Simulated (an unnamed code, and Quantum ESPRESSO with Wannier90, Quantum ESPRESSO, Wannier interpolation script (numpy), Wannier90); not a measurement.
## Do two codes agree on the Hall response of Mo?

The same cell of Mo goes through two programs. Which numbers are robust?

Main program and level: unnamed code, and Quantum ESPRESSO with Wannier90; PBE, plane waves, spinors with spin–orbit coupling; Wannier interpolation.

## Step 1: The starting structure

It takes space group Im-3m (No. 229, cubic). The conventional cell has a = 3.147 Å, b = 3.147 Å, c = 3.147 Å, α = 90.00°, β = 90.00°, γ = 90.00°. Nearest to Mo lie 8 Mo at 2.73 Å.

The cell is taken from the Crystallography Open Database. 

## Step 2: Self-consistent run, the unnamed code

A spin Hall current needs spin–orbit coupling here, so the states are spinors from the start. The run fixes the density and the energy scale for the windows of the Wannier step. A path through the zone is solved too, as a test for the model.

File input.yaml:

```yaml
crystal:
  lattice:
    - [-1.573415, 1.573415, 1.573415]
    - [1.573415, -1.573415, 1.573415]
    - [1.573415, 1.573415, -1.573415]
  atoms:
    - { symbol: Mo, position: [0.0, 0.0, 0.0] }
kpoints:
  mp_grid: { grid: [9, 9, 9] }
  band_path:
    path:
      - [0.0, 0.0, 0.0]
      - [0.5, -0.5, 0.5]
      - [0.0, 0.0, 0.5]
      - [0.0, 0.0, 0.0]
      - [0.25, 0.25, 0.25]
      - [0.5, -0.5, 0.5]
    npoints: 15
scf:
  occupations: { method: fermi_dirac, width: 0.05 }
  n_extra_bands: 14
  max_iter: 120
hamiltonian:
  xc: pbe
magnetization:
  noncollinear: true
  spin_orbit: true
output:
  write_bands: true
  eigenvalues: true
checkpoint:
  write: ck
```

On the command line:

```console
$ dft run input.yaml --threads 2 --pin off --max-ram 6144MiB --backend cpu --events-out ev --progress --plain --runs-dir out
```

Numbers of over 12 decimals in the logs are rounded to 6 here.

The program printed:

```text
scf.n_extra_bands = 14 over 14 filled bands (N_el = 14.0): the run solves 28 bands
Engine: dft, aarch64-unknown-linux-gnu
Pseudopotentials: kind: paw_fr
Pseudopotential: Mo, paw_fr, valence charge 14, recommended cutoff 420 eV (normal), Mo.paw#standard-fr
Functional definition: PBE
  parameter kappa = 0.804
  parameter beta = 0.066725
  exchange = pbe_x(kappa = kappa, mu = beta*pi^2/3)
[...]
k-point 0: bands = [... 10 lower, 19.7650, 19.7650, 19.7650, 19.7650, 19.9056, 19.9056, 22.8571, 22.8571, ... 10 higher]
  k-point 1: bands = [... 10 lower, 19.5108, 19.5108, 19.7434, 19.7434, 20.3311, 20.3311, 22.4838, 22.4838, ... 10 higher]
  k-point 2: bands = [... 10 lower, 18.8526, 18.8526, 19.5547, 19.5547, 21.7647, 21.7647, 22.2651, 22.2651, ... 10 higher]
  k-point 34: bands = [... 10 lower, 15.9631, 15.9631, 24.3737, 24.3737, 24.5184, 24.5184, 24.9663, 24.9663, ... 10 higher]
[key lines of the parts left out:]
SCF converged after 7 iterations
Magnetization: |M| = 0.0000 μB,  M = (+0.0000, +0.0000, +0.0000) μB
Free energy (F): -4957.208787 eV
Fermi energy:    21.157514 eV
```

It took 2.4 s on 2 threads of Arm Neoverse V2, shared host; peak memory 0.3 GiB; 4.5 s of CPU time.

This step gave:

```yaml
fermi_energy: 21.16 eV
```

The run, held to time reversal, converged; its Fermi energy lies at 21.16 eV on this program's zero.

## Step 3: The Wannier set

Hall sums need up to millions of k-points, far too many to solve directly. Wannier functions carry the Hamiltonian from a coarse mesh to any point. States in the frozen window are kept exactly on the mesh, and the wide outer window gives the s and p orbitals states to project on.

Trial orbitals: Mo 5s, Mo 5p and Mo 4d (18 spinor functions). The windows are counted from the Fermi energy of the run before: outer to 39.9 eV above it, frozen to 3.0 eV.

input.yaml, the sections that differ from step 2:

```yaml
kpoints:
  mp_grid: { grid: [9, 9, 9] }
checkpoint:
  read: ck
output:
  wannier:
    kmesh: [6, 6, 6]
    projections:
      - { species: Mo, l: s, shell: 5 }
      - { species: Mo, l: p, shell: 5 }
      - { species: Mo, l: d, shell: 4 }
    seedname: w
    disentanglement: { window: [13.8, 61.04], frozen_window: [13.8, 24.16] }
# crystal, scf, hamiltonian, magnetization: as in step 2
```

The program printed:

```text
Mo: the file doesn't list 5p, so it is added from the neutral free atom; the dataset's partial waves leave at most 2.4e-3 of an orbital's norm unspanned inside its sphere
[...]
Crystal: 1 atoms, lattice volume = 15.581 Å³
Basis set: ecut = 420 eV, 321 PW (Γ)
Bands: 28, of which v1, the nominal top of the filled ones, is band 14 counted from 1 (13 counted from 0)
[...]
k-point 0: bands = [... 10 lower, 19.7650, 19.7650, 19.7650, 19.7650, 19.9056, 19.9056, 22.8571, 22.8571, ... 10 higher]
  k-point 1: bands = [... 10 lower, 19.5108, 19.5108, 19.7435, 19.7435, 20.3312, 20.3312, 22.4839, 22.4839, ... 10 higher]
  k-point 2: bands = [... 10 lower, 18.8526, 18.8526, 19.5547, 19.5547, 21.7648, 21.7648, 22.2651, 22.2651, ... 10 higher]
  k-point 34: bands = [... 10 lower, 15.9631, 15.9631, 24.3737, 24.3737, 24.5185, 24.5185, 24.9663, 24.9663, ... 10 higher]
[key lines of the parts left out:]
SCF converged after 2 iterations
Magnetization: |M| = 0.0000 μB,  M = (+0.0000, +0.0000, +0.0000) μB
Free energy (F): -4957.208787 eV
Fermi energy:    21.157544 eV
```

Elapsed: 8.9 s, on 2 threads; peak memory 0.64 GiB; 15 s of CPU time.

The run wrote the overlaps, projections and energies for the next step.

## Step 4: Interpolation on dense meshes

Now the model is summed over the zone. Several meshes show the convergence; the finer ones use the symmetry of the state to skip equivalent points.

A script picks the subspace from the projections, lowers the spread by a short descent, and takes spin and orbital operators from the orthonormalised projections. Pairs of states closer than 0.02 eV are damped in the spin and orbital sums (the key broadening serves the optics alone). Meshes are rounded to multiples of the Wannier mesh, and the results are averaged over the point group, which imposes its zeros and equalities. The tops of the windows are set anew from the energies on the Wannier mesh. The key l_leaves_out drops the listed p shells from the orbital operator. 

File berry.in:

```
seed = w
model = projections
fermi_energy = 21.15751
temperature = 300
threads = 2
electrons = 6
meshes = 42 42 42  96 96 96  144 144 144
reduce_mesh = true
outer_window = 13.8 60.29
frozen_window = 13.8 24.16
subspace_iterations = 15
spread_steps = 150
start = atomic
l_leaves_out = 2  # p shells of the metals
broadening = 0.05
bands_file = bands.tsv
path = 0 0 0  0.5 -0.5 0.5  -0 0 0.5  0 0 0  0.25 0.25 0.25  0.5 -0.5 0.5
check_window = 1.5
```

On the command line:

```console
$ python berry.py berry.in
```

The program printed:

```text
Wannier interpolation of Berry-phase quantities

 bands 46, functions 18, k-points 216 (6 6 6), neighbours 12
 states in the outer window: 30 to 36; frozen: 4 to 12
 subspace: Omega_I = 16.6203 A^2 after 15 iterations; least singular value of the projections 2.83e-02; spread descent 27 steps; share on the trial orbitals 0.9895
 total spread 26.8457 A^2
   n      centre (A)                     spread (A^2)
   1    0.0000    0.0000    0.0000     1.9184
   2    0.0000    0.0000    0.0000     1.9184
   3    0.0000    0.0000    0.0000     2.2501
   4    0.0000    0.0000    0.0000     2.2501
   5    0.0000    0.0000    0.0000     2.2502
   6    0.0000    0.0000    0.0000     2.2502
[...]
sums are averaged over 96 operations of the point group (48 with time reversal)
 Fermi level of the model for 6 electrons at 300 K: 21.2044 eV (+47 meV from the typed one)

 bands on the path within 1.5 eV of the Fermi level: miss against the run's own, r.m.s. 8.2 meV, largest 33 meV (404 levels)
 model ready after 10 s

 anomalous Hall conductivity at the Fermi level (S/cm)
   mesh            T = 0: yz          zx          xy    |  T: yz          zx          xy       seconds   points summed
   42   42   42          0.0         0.0         0.0  |         0.0         0.0         0.0      17.2     74088
   96   96   96          0.0         0.0         0.0  |         0.0         0.0         0.0       7.4     31320
  144  144  144          0.0         0.0         0.0  |         0.0         0.0         0.0      20.9     89208
 mesh 42 42 42: spin Hall z:xy x:yz y:zx    -263.1    -263.1    -263.1; orbital    4330.1    4330.1    4330.1; Nernst   0.000   0.000   0.000
 mesh 96 96 96: spin Hall z:xy x:yz y:zx    -264.7    -264.7    -264.7; orbital    4331.5    4331.5    4331.5; Nernst   0.000   0.000   0.000
 mesh 144 144 144: spin Hall z:xy x:yz y:zx    -265.3    -265.3    -265.3; orbital    4330.3    4330.3    4330.3; Nernst   0.000   0.000   0.000
 largest part removed by the averaging on the shifted mesh 42 42 42 (noise of model and mesh): ahc 0, shc 4, ohc 56

 at the Fermi level, T = 300 K: states below 6.000, density of states 0.575 /eV a cell
[...]
plasma energies xx yy zz (eV):    8.456    8.456    8.456
[...]
spin Hall conductivity ((hbar/e) S/cm); rows current, columns field
   x         0.0        0.0        0.0
             0.0        0.0     -265.3
             0.0      265.3        0.0
   y         0.0        0.0      265.3
             0.0        0.0        0.0
          -265.3        0.0        0.0
   z         0.0     -265.3        0.0
           265.3        0.0        0.0
             0.0        0.0        0.0
 orbital (atom-centred) Hall conductivity ((hbar/e) S/cm); rows current, columns field
   x         0.0        0.0        0.0
             0.0        0.0     4330.3
             0.0    -4330.3        0.0
   y         0.0        0.0    -4330.3
             0.0        0.0        0.0
          4330.3        0.0        0.0
   z         0.0     4330.3        0.0
         -4330.3        0.0        0.0
             0.0        0.0        0.0
[...]
done after 55 s
```

It took 56 s on 2 threads; peak memory 0.46 GiB; 1.7 min of CPU time.

Counting electrons on the dense mesh moves the Fermi energy by +47 meV from the typed one; the mesh and smearing of the self-consistent run and the miss of the model all enter. All sums of the script use the moved value.

The model follows the run's bands within 1.5 eV of the Fermi energy to 8.2 meV r.m.s. and 33 meV at worst, inside the 50 and 400 meV that were set as limits.

On the meshes from coarse to fine the spin Hall component z:xy at 300 K reads -263, -265 and -265 (hbar/e) S/cm. The last step changes it by under 1 %, so at the Fermi energy the sum has settled for this model.

T = 300 K, mesh [144, 144, 144]. The spin Hall conductivity, z:xy = x:yz = y:zx by shift of the Fermi energy, zero at the neutral filling:

```csv
shift of the Fermi energy (eV),"spin Hall conductivity, z:xy = x:yz = y:zx ((hbar/e) S/cm)"
-1.50,-288
-1.40,-341
-1.30,-330
-1.20,-380
-1.10,-419
-1.00,-406
-0.90,-384
-0.80,-366
-0.65,-344
-0.55,-329
-0.45,-310
-0.35,-294
-0.25,-284
-0.15,-276
-0.05,-268
0.00,-265
0.05,-262
0.15,-257
0.25,-247
0.35,-237
0.45,-229
0.55,-223
0.65,-218
0.80,-210
0.90,-204
1.00,-195
1.10,-181
1.20,-180
1.30,-116
1.40,86.6
1.50,177
```

## Step 5: Self-consistent run, Quantum ESPRESSO

The second program starts from the same cell.

File scf.in:

```
&control
  calculation = 'scf', prefix = 'w', outdir = './tmp', pseudo_dir = './pseudo'
/
&system
  ibrav = 0, nat = 1, ntyp = 1
  ecutwfc = 68
  occupations = 'smearing', smearing = 'fd', degauss = 0.003675
  nbnd = 29
  noncolin = .true., lspinorb = .true.
/
&electrons
  conv_thr = 1e-09, mixing_beta = 0.4, mixing_mode = 'TF', electron_maxstep = 100
/
CELL_PARAMETERS angstrom
 -1.57341500 1.57341500 1.57341500
 1.57341500 -1.57341500 1.57341500
 1.57341500 1.57341500 -1.57341500
ATOMIC_SPECIES
 Mo 1.0 Mo.upf
ATOMIC_POSITIONS crystal
 Mo 0.00000000 0.00000000 0.00000000
K_POINTS automatic
 12 12 12 0 0 0
```

On the command line:

```console
$ OMP_NUM_THREADS=1 mpirun -n 2 pw.x -nk 2 -in scf.in > scf.out
```

The program printed:

```text
[excerpt: banner, timings and solver notes left out]
Program PWSCF v.7.5 starts
     bravais-lattice index     =            0
     lattice parameter (alat)  =       5.1499  a.u.
     unit-cell volume          =     105.1445 (a.u.)^3
     number of atoms/cell      =            1
     number of atomic types    =            1
     number of electrons       =        14.00
     number of Kohn-Sham states=           29
[...]
Called by electrons:
     Called by c_bands:
     Called by *egterg:
     Called by h_psi:
     General routines
     Parallel routines
=------------------------------------------------------------------------------=
   JOB DONE.
=------------------------------------------------------------------------------=
=------------------------------------------------------------------------------=
   JOB DONE.
=------------------------------------------------------------------------------=
[key lines of the parts left out:]
!    total energy              =    -140.54731362 Ry
the Fermi energy is    21.4189 ev
convergence has been achieved in   9 iterations
```

Numbers from this step:

- Fermi energy: 21.42 eV

The run, held to time reversal, converged; its Fermi energy lies at 21.42 eV on this program's zero.

## Step 6: States on the Wannier mesh

This interface needs every point of a uniform mesh, without symmetry, and many empty states for the outer window.

File nscf.in:

```
&control
  calculation = 'nscf', prefix = 'w', outdir = './tmp', pseudo_dir = './pseudo', verbosity = 'low'
/
&system
  ibrav = 0, nat = 1, ntyp = 1
  ecutwfc = 68
  occupations = 'smearing', smearing = 'fd', degauss = 0.003675
  nbnd = 46
  noncolin = .true., lspinorb = .true.
  nosym = .true., noinv = .true.
/
&electrons
  conv_thr = 1e-09, mixing_beta = 0.4, mixing_mode = 'TF', electron_maxstep = 100, diago_full_acc = .true.
/
CELL_PARAMETERS angstrom
 -1.57341500 1.57341500 1.57341500
 1.57341500 -1.57341500 1.57341500
 1.57341500 1.57341500 -1.57341500
ATOMIC_SPECIES
 Mo 1.0 Mo.upf
ATOMIC_POSITIONS crystal
 Mo 0.00000000 0.00000000 0.00000000
K_POINTS crystal
216
 0.0000000000 0.0000000000 0.0000000000 0.00462963
 0.0000000000 0.0000000000 0.1666666667 0.00462963
 0.0000000000 0.0000000000 0.3333333333 0.00462963
 ... (the rest of the uniform mesh)
```

On the command line:

```console
$ OMP_NUM_THREADS=1 mpirun -n 2 pw.x -nk 2 -in nscf.in > nscf.out
```

The program printed:

```text
[excerpt: banner, timings and solver notes left out]
[banner, memory and clock lines left out]
     bravais-lattice index     =            0
     lattice parameter (alat)  =       5.1499  a.u.
     unit-cell volume          =     105.1445 (a.u.)^3
     number of atoms/cell      =            1
     number of atomic types    =            1
     number of electrons       =        14.00
     number of Kohn-Sham states=           46
     kinetic-energy cutoff     =      68.0000  Ry
     charge density cutoff     =     272.0000  Ry
[...]
Dense  grid:     7935 G-vectors     FFT dimensions: (  27,  27,  27)
     The potential is recalculated from file :
     ./tmp/w.save/charge-density
     Starting wfcs are   20 randomized atomic wfcs +   26 random wfcs
     Band Structure Calculation
     End of band structure calculation
     Number of k-points >= 100: set verbosity='high' to print the bands.
     the Fermi energy is    21.4303 ev
     (compare with:    21.4189 eV, computed in scf)
     XML data file, pseudopotentials, collected wavefunctions
```

## Step 7: Overlaps, projections and spin matrices

Overlaps between neighbouring points give spreads and the position operator; the spin matrices serve the spin current.

File pw2wan.in:

```
&inputpp
  outdir = './tmp', prefix = 'w', seedname = 'w'
  write_mmn = .true., write_amn = .true., write_spn = .true., spn_formatted = .true.
/
```

On the command line:

```console
$ OMP_NUM_THREADS=1 mpirun -n 2 pw2wannier90.x -in pw2wan.in > pw2wannier90.out
```

The program printed:

```text
[excerpt: banner, timings and solver notes left out]
[banner, memory and clock lines left out]
     Reading nscf_save data
     ./tmp/w.save/
     IMPORTANT: XC functional enforced from input :
     Exchange-correlation= PBE
                           (   1   4   3   4   0   0   0)
     Any further DFT definition will be discarded
     Please, verify this is what you really want
     Reading collected, re-writing distributed wavefunctions
      Spin CASE ( non-collinear )
  Wannier mode is: standalone
  -----------------
  *** Reading nnkp
  -----------------
[...]
0.000000    0.000000    0.000000  1  1  1    1.000000
[... cut ...]
  *** Compute  A projections
  Number of local k points =      216
  AMN calculated
  ---------------
  *** Compute  M
  ---------------
  Number of local k points =      216
  MMN calculated
  ------------------
  *** Compute  Spin
  ------------------
  Number of local k points =      216
  SPIN calculated
  *** Orbital terms are not computed
  *** SHC terms are not computed
  ----------------
  *** Write bands
  ----------------
  *** Plot info is not printed
  *** Parity info is not printed
  ------------
  *** Stop pp
  ------------
     Internal routines:
     Internal routines:
```

## Step 8: Wannier90

The subspace is chosen for smoothness across the zone with the frozen states kept; with no localisation steps the functions are the projections of the trial orbitals on that subspace.

File w.win:

```
num_wann = 18
num_bands = 38
exclude_bands = 1-8
dis_win_max = 62.34
dis_froz_max = 24.42
dis_num_iter = 100
dis_conv_tol = 1e-7
dis_mix_ratio = 0.8
num_iter = 0
conv_tol = 1e-6
conv_window = 4
num_print_cycles = 50
guiding_centres = true
spinors = true
spn_formatted = true
write_u_matrices = true
begin projections
f=0.000000,0.000000,0.000000:s;p;d
end projections
begin unit_cell_cart
ang
 -1.57341500 1.57341500 1.57341500
 1.57341500 -1.57341500 1.57341500
 1.57341500 1.57341500 -1.57341500
end unit_cell_cart
begin atoms_frac
Mo 0.00000000 0.00000000 0.00000000
end atoms_frac
mp_grid = 6 6 6
begin kpoints
 0.0000000000 0.0000000000 0.0000000000
 0.0000000000 0.0000000000 0.1666666667
 0.0000000000 0.0000000000 0.3333333333
 ... (the rest of the uniform mesh)
end kpoints
```

On the command line:

```console
$ OMP_NUM_THREADS=1 mpirun -n 2 wannier90.x w > wannier90.out
```

The program printed:

```text
[excerpt: banners, tables of k-points and intermediate centres left out]
                                    SYSTEM
                                    ------
                              Lattice Vectors (Ang)
                    a_1    -1.573415   1.573415   1.573415
                    a_2     1.573415  -1.573415   1.573415
                    a_3     1.573415   1.573415  -1.573415
                   Unit Cell Volume:      15.58080  (Ang^3)
                        Reciprocal-Space Vectors (Ang^-1)
                    b_1     0.000000   1.996671   1.996671
[...]
 All done: wannier90 exiting
```

This step gave:

| Property | Result |
| --- | --- |
| gauge-invariant spread | 16.47 Å² |
| diagonal spread | 2.89e-4 Å² |
| off-diagonal spread | 11.33 Å² |
| total spread | 27.80 Å² |

Interpolated by postw90 (geninterp) along a path through the zone, the model misses the run's bands near the Fermi energy by 9.5 meV r.m.s. (43 meV at most).

(Continued in part 2 of 2.)

[Logs and program files are shortened in this print: banners, set-up blocks, solver, clock and traceback lines can be left out without a mark of their own.]

[Logs are printed without paths, hosts, clocks, repeated set-up lines and the standing remarks that a program may print on its own settings, such as how far it seeks lower states.]

[Hosts, paths, dates, database ids (printed as entryN), source tags and the programs' standing remarks are cut or masked in the printed files.]

[Where a cell is said to come from a database of computed structures, the database is the Materials Project.]

[Lattice constants of own cells that a recipe calls measured were typed without a cited source.]
